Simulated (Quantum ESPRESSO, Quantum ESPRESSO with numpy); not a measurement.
# Band extrema and thermoelectric coefficients of InP, part 5 of 5

Wanted: the gap, valleys, effective masses and constant-relaxation-time transport of InP.

Quantum ESPRESSO 7.5; DFT LDA, scalar-relativistic, plane waves, GBRV ultrasoft pseudopotentials.

So far, gap on the ground-state mesh (eV): step 2 (a first look on a coarse mesh) 0.453; step 3 (ground state) 0.457.

The database entry behind the starting cell differs from later determinations by our own check (0.1 to 0.3 % short, probably kX units), so it need not match the best structure at ambient conditions.

### Step 7. Transport from the interpolated bands

The bands are interpolated by star functions and summed on a fine mesh. With rigid bands and one relaxation time τ, the Seebeck coefficient is free of τ and the conductivities scale with it.

This step: DFT LDA, scalar-relativistic, plane waves, GBRV ultrasoft pseudopotentials (Quantum ESPRESSO with numpy post-processing).

Numbers from this step:

```
hole density-of-states mass at 300 K     : 1.33 m_e, all valleys
electron density-of-states mass at 300 K : 0.0535 m_e, all valleys; rough where light
gap used                                 : 0.4573 eV
```

Rigid bands, constant relaxation time; rows that the mesh does not resolve are left out; x, y and z agree. Transport, by row:

```
T (K)  doping (cm^-3, + holes)  mu - E_VBM (eV)  S x (uV/K)  sigma/tau x (1/(Ω m s))  kappa_e/tau x (W/(m K s))  S² sigma/tau x (W/(m K² s))  R_H, B along z (cm³/C)  Lorenz number (1e-8 V²/K²)  conductivity mass (m_e)  minority/majority carriers  mean S with tau ~ 1/DOS (uV/K)
  300                 -1.00e21            1.564       -33.8                  1.02e20                    7.57e14                      1.17e11                -0.00488                        2.47                    0.276                    2.10e-28                             0.3
  300                 -3.00e20            1.371       -50.9                  3.43e19                    2.62e14                      8.86e10                 -0.0175                        2.55                    0.247                    1.20e-24                            16.3
  300                 -1.00e20            1.171       -17.2                  1.42e19                    1.07e14                       4.20e9                 -0.0588                        2.51                    0.198                    8.30e-21                             6.8
  300                 -3.00e19           0.8979       -22.4                  7.05e18                    5.12e13                       3.54e9                  -0.207                        2.42                     0.12                    1.10e-15                            -7.6
  300                  1.00e17           0.1538         749                  6.17e15                    3.52e10                       3.46e9                    76.7                         1.9                    0.457                     2.50e-5                           654.7
  300                  1.00e18           0.0941       551.1                  6.18e16                    3.38e11                      1.88e10                    7.67                        1.82                    0.456                     2.50e-7                           494.6
  300                  3.00e18           0.0652       456.7                  1.86e17                    1.01e12                      3.87e10                    2.55                        1.82                    0.456                     2.70e-8                           401.2
  300                  1.00e19           0.0326         354                  6.22e17                    3.39e12                      7.79e10                   0.756                        1.82                    0.453                     2.30e-9                           300.9
  300                  3.00e19          1.00e-4       261.8                  1.89e18                    1.03e13                      1.30e11                   0.245                        1.81                    0.447                    2.20e-10                             215
  300                  1.00e20          -0.0444       164.4                  6.46e18                    3.59e13                      1.75e11                  0.0688                        1.85                    0.436                    1.20e-11                           131.6
  300                  3.00e20           -0.109        87.3                  1.92e19                    1.21e14                      1.46e11                  0.0213                        2.11                     0.44                    3.20e-13                            61.4
  300                  1.00e21          -0.2454        42.6                  5.79e19                    4.11e14                      1.05e11                 0.00573                        2.37                    0.487                    4.90e-16                            24.3
  600                 -3.00e20            1.349       -88.9                  3.40e19                    5.83e14                      2.68e11                 -0.0176                        2.86                    0.249                    1.80e-12                            45.7
  600                 -1.00e20            1.151       -47.9                  1.42e19                    2.58e14                      3.27e10                 -0.0597                        3.02                    0.198                    2.50e-10                            22.5
  600                 -3.00e19           0.8854       -47.4                  6.85e18                    9.78e13                      1.54e10                  -0.212                        2.38                    0.123                     1.40e-7                            -5.3
  600                 -1.00e19            0.699       -78.5                  3.18e18                    4.18e13                      1.96e10                  -0.642                        2.19                   0.0887                     1.60e-5                           -21.6
  600                 -1.00e18           0.4762      -214.5                  4.25e17                    5.43e12                      1.95e10                   -6.31                        2.13                   0.0671                       0.012                          -168.4
  600                 -1.00e17           0.3747      -281.1                  8.53e16                    5.18e12                       6.74e9                   -30.3                        10.1                        -                        0.46                          -306.9
  600                  1.00e17           0.3337      -136.7                  4.92e16                    8.14e12                       9.19e8                   -41.4                        27.6                        -                        0.46                          -368.6
  600                  1.00e18           0.2457       510.8                  7.06e16                    6.15e12                      1.84e10                    1.38                        14.5                    0.405                       0.016                          -426.6
  600                  3.00e18           0.1894       521.4                  1.90e17                    3.99e12                      5.18e10                    1.99                         3.5                    0.445                      0.0018                          -126.1
  600                  1.00e19           0.1262       431.6                  6.27e17                    7.17e12                      1.17e11                    0.66                        1.91                     0.45                     1.60e-4                           281.1
  600                  3.00e19           0.0666       338.9                  1.88e18                    2.00e13                      2.16e11                    0.22                        1.78                     0.45                     1.70e-5                             283
  600                  1.00e20          -0.0054       238.1                  6.25e18                    6.81e13                      3.54e11                  0.0648                        1.81                    0.451                     1.30e-6                           196.1
  600                  3.00e20          -0.0892       152.7                  1.84e19                    2.16e14                      4.30e11                  0.0207                        1.96                    0.459                     8.30e-8                           114.5
  600                  1.00e21          -0.2361        82.1                  5.72e19                    7.57e14                      3.86e11                 0.00562                        2.21                    0.493                     1.40e-9                            50.2
  900                 -1.00e20            1.113       -87.5                  1.42e19                    4.57e14                      1.09e11                 -0.0612                        3.58                    0.199                     1.30e-6                              29
  900                 -3.00e19           0.8616         -78                  6.53e18                    1.54e14                      3.98e10                  -0.219                        2.61                    0.129                     1.10e-4                           -10.3
  900                 -1.00e19           0.6727      -116.2                  2.94e18                    6.02e13                      3.98e10                   -0.66                        2.27                   0.0961                      0.0038                           -48.7
  900                 -3.00e18           0.5296      -172.5                  1.13e18                    3.28e13                      3.37e10                   -1.98                        3.22                        -                       0.075                          -125.2
  900                 -1.00e18           0.4588      -179.9                  6.18e17                    3.94e13                      2.00e10                    -3.6                        7.07                        -                        0.38                          -179.3
  900                 -1.00e17           0.4219      -144.9                  4.55e17                    4.97e13                       9.56e9                   -4.54                        12.1                        -                        0.91                          -210.9
  900                  1.00e17           0.4139      -130.3                  4.28e17                    5.24e13                       7.28e9                   -4.68                        13.6                        -                        0.91                            -219
  900                  1.00e18           0.3804       -34.6                  3.50e17                    6.35e13                       4.18e8                   -4.69                        20.2                        -                         0.4                          -249.8
  900                  3.00e18           0.3261         209                  3.34e17                    6.86e13                      1.46e10                   -2.23                        22.8                        -                         0.1                          -295.5
  900                  1.00e19           0.2396       418.7                  6.58e17                    4.35e13                      1.15e11                   0.277                        7.34                    0.434                       0.012                          -290.6
  900                  3.00e19           0.1529       381.6                  1.83e18                    4.13e13                      2.67e11                   0.193                         2.5                    0.462                      0.0013                            -5.9
  900                  1.00e20           0.0518         287                  6.03e18                    1.02e14                      4.96e11                  0.0611                        1.89                    0.468                     1.10e-4                           194.3
  900                  3.00e20          -0.0553       199.1                  1.78e19                    3.07e14                      7.05e11                  0.0199                        1.92                    0.476                     8.90e-6                           149.9
  900                  1.00e21          -0.2195         117                  5.61e19                    1.06e15                      7.67e11                 0.00546                         2.1                    0.503                     3.20e-7                            75.9
```

Mean of the diagonal. Table of Seebeck coefficient by p-type doping:

```csv
p-type doping (cm^-3),300 K (μV/K),600 K (μV/K),900 K (μV/K)
1.0e17,749,-137,-130
1.0e18,551,511,-34.6
3.0e18,457,521,209
1.0e19,354,432,419
3.0e19,262,339,382
1.0e20,164,238,287
3.0e20,87.3,153,199
1.0e21,42.6,82.1,117
```

Density of states against energy, zero at the valence-band maximum; read off at these points:

```csv
energy (eV),density of states (states/eV/cell)
-1.50,1.55
-1.48,1.64
-1.40,1.53
-1.30,1.54
-1.20,1.53
-1.10,1.52
-1.00,1.45
-0.90,1.07
-0.80,0.916
-0.70,0.725
-0.60,0.657
-0.50,0.53
-0.40,0.447
-0.30,0.364
-0.20,0.291
-0.10,0.174
0.00,0.017
0.10,0
0.20,0
0.30,0
0.40,0
0.50,0.001
0.60,0.00200
0.70,0.004
0.80,0.004
0.90,0.008
1.00,0.009
1.10,0.017
1.20,0.0200
1.30,0.048
1.40,0.130
1.50,0.218
1.60,0.283
1.70,0.544
1.80,0.588
1.90,0.764
```

The hot, lightly doped rows show conduction by both carriers. Its onset is set by the gap, which a semilocal level does not get right.

Settings: bands on 20×20×20 points, 1607 star functions (5 a point), sums on 120×120×120; no shift of the gap.

The thermal density-of-states mass of electrons, 0.053 mₑ, differs from 0.037 mₑ from the curvature and the valley count: the sum on the mesh is rough for so light a band.

### Step 8. Results

- gap: 0.457 eV, direct
- valence-band maximum: Γ
- conduction-band minimum: Γ
- electron masses (mₑ): 0.0371, 0.0371, 0.0371
- hole masses along [100], from the top branch down (mₑ): 0.418, 0.418, 0.0369
- hole masses along [111], from the top branch down (mₑ): 0.941, 0.941, 0.0337
- Seebeck coefficient at 300 K, p-type 1e19 cm⁻³ (x, y, z): 354, 354, 354 µV/K

In words: InP has a direct gap of 0.46 eV at this level, from Γ to Γ, with conductivity masses of 0.037 mₑ (from the curvature) for electrons and 0.46 mₑ (thermal average) for holes. The conduction valley is nearly isotropic. It turns non-parabolic quickly (2.2 per eV), so the mass rises with filling. The valence top is 3-fold degenerate, so holes have several branches whose masses depend on direction. Spin–orbit coupling, left out here, would split a branch off, which lowers the hole density of states and the p-type Seebeck coefficient. At 1e20 cm⁻³ and 300 K the power factor over τ is larger for holes, by a factor of 42; equal relaxation times are assumed, which favours heavy bands. At low doping and high temperature, carriers excited across this gap cut the Seebeck coefficient and raise the Lorenz number. In a two-band k·p picture mₑ/m* = 1 + E_P/E_g, which gives a Kane energy of 12 eV: the mass scales with the gap, so a level that opens the gap makes the electrons heavier. Between 1e17 and 1e18 cm⁻³ the Seebeck coefficient of holes falls by 198 µV/K, the (k/e) ln 10 = 198 µV/K a decade of a non-degenerate gas. The Lorenz number goes from 1.90 there (1.86 for one parabolic band at constant τ) to 2.37 at 1e21 cm⁻³, near the degenerate limit of 2.44, in 1e-8 V²/K². Semilocal functionals usually give gaps that are too small, and light masses that are too light along with them. Spin–orbit coupling is left out, which can shift and split bands of the heavier elements.

Wall times in the study that this comes from, which may hold more runs than are used here (Quantum ESPRESSO's pw.x, LDA, InP, 2 atoms, cutoff 40 Ry), all on 4 MPI ranks of Arm Neoverse V2, shared host:

| run | k-mesh | dense mesh | runs | wall time |
| --- | --- | --- | --- | --- |
| SCF | 6×6×6 | – | 1 | 2.2 s |
| SCF | 10×10×10 | – | 1 | 5.1 s |
| states at fixed density | 20×20×20 | 20×20×20 | 1 | 22 s |
| bands at fixed density | – | – | 2 | 5 to 13 s each |

Each time is that of one step. Some steps read the files of earlier runs, which need not all be listed here.

[Launcher and loader lines and one remark on files are left out of these logs.]

[Logs are printed without paths, hosts, clocks, repeated set-up lines and the standing remarks that a program may print on its own settings, such as how far it seeks lower states.]

[Hosts, paths, dates, database ids (printed as entryN), source tags and the programs' standing remarks are cut or masked in the printed files.]
